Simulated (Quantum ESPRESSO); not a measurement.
# PbF2 (Fluorocronite): electronic free energy of the static lattice less the lowest against volume, fitted and tested on a withheld row

The database entry behind the starting cell differs from later determinations by our own check (0.1 to 0.3 % short, probably kX units), so it need not match the best structure at ambient conditions.

System: PbF2 (Fluorocronite), 1 Pb and 2 F in the cell, space group Fm-3m. From the study “PbF2 (Fluorocronite): from Born charge to LO-TO splitting”.

Method: DFT LDA, scalar-relativistic, plane waves, PseudoDojo norm-conserving pseudopotentials (Quantum ESPRESSO 7.5). Settings shared by all rows: cutoff 92 Ry, 8×8×8 k-mesh, fixed occupations, SCF threshold 1.00e-12 Ry.

Each row is one run; the cell is scaled evenly and the fractional positions agree within 0.0002.

Computed values, one withheld (times on 4 MPI ranks of Arm Neoverse V2, shared host):

```
volume (Å³/atom)  electronic free energy of the static lattice less the lowest (meV/atom)  time
          15.372                                                                    18.25  12 s
          15.862                                                                     4.30  11 s
          16.353                                                                     0.00  12 s
          16.844                                                                        ?  11 s
          17.334                                                                    14.42  14 s
```

What electronic free energy of the static lattice less the lowest should the row at volume = 16.844 Å³/atom hold? Fit a suitable law to the other rows.

**Law.** Energy against volume follows the Birch–Murnaghan form, which is a polynomial in the Eulerian strain: second order (which fixes B′ at 4), a parabola in t = (V/16.353)^(−2/3) − 1. In symbols, E = c0 + c1 t + c2 t², with electronic free energy of the static lattice less the lowest in meV/atom.

**Fit.** Least squares on 4 rows gives c0 = -0.0511, c1 = 6.6361 and c2 = 10152.6.

| volume (Å³/atom) | t | computed | fit | computed − fit |
| --- | --- | --- | --- | --- |
| 15.372 | 0.042105 | 18.25 | 18.227 | 0.023 |
| 15.862 | 0.020531 | 4.30 | 4.365 | -0.065 |
| 16.353 | 0 | 0.00 | -0.051 | 0.051 |
| 17.334 | -0.038094 | 14.42 | 14.429 | -0.009 |

The slope vanishes at t = -3.27e-4, so the minimum lies at V = 16.353 × (1 + t)^(−3/2) = 16.36 Å³/atom. There B = V d²E/dV² = (4/9)(1 + t)² (d²E/dt²) / V = 88.3 GPa.

**Prediction.** At volume = 16.844 Å³/atom, t = -0.019529, so the law predicts 3.691 meV/atom. The computed value is 3.80 meV/atom, 0.109 above the prediction. The row lies between fitted rows, so this is an interpolation.

[Host names and launcher messages were left out of these logs when they were recorded.]

[Logs are printed without paths, hosts, clocks, repeated set-up lines and the standing remarks that a program may print on its own settings, such as how far it seeks lower states.]

[Hosts, paths, dates, database ids (printed as entryN), source tags and the programs' standing remarks are cut or masked in the printed files.]
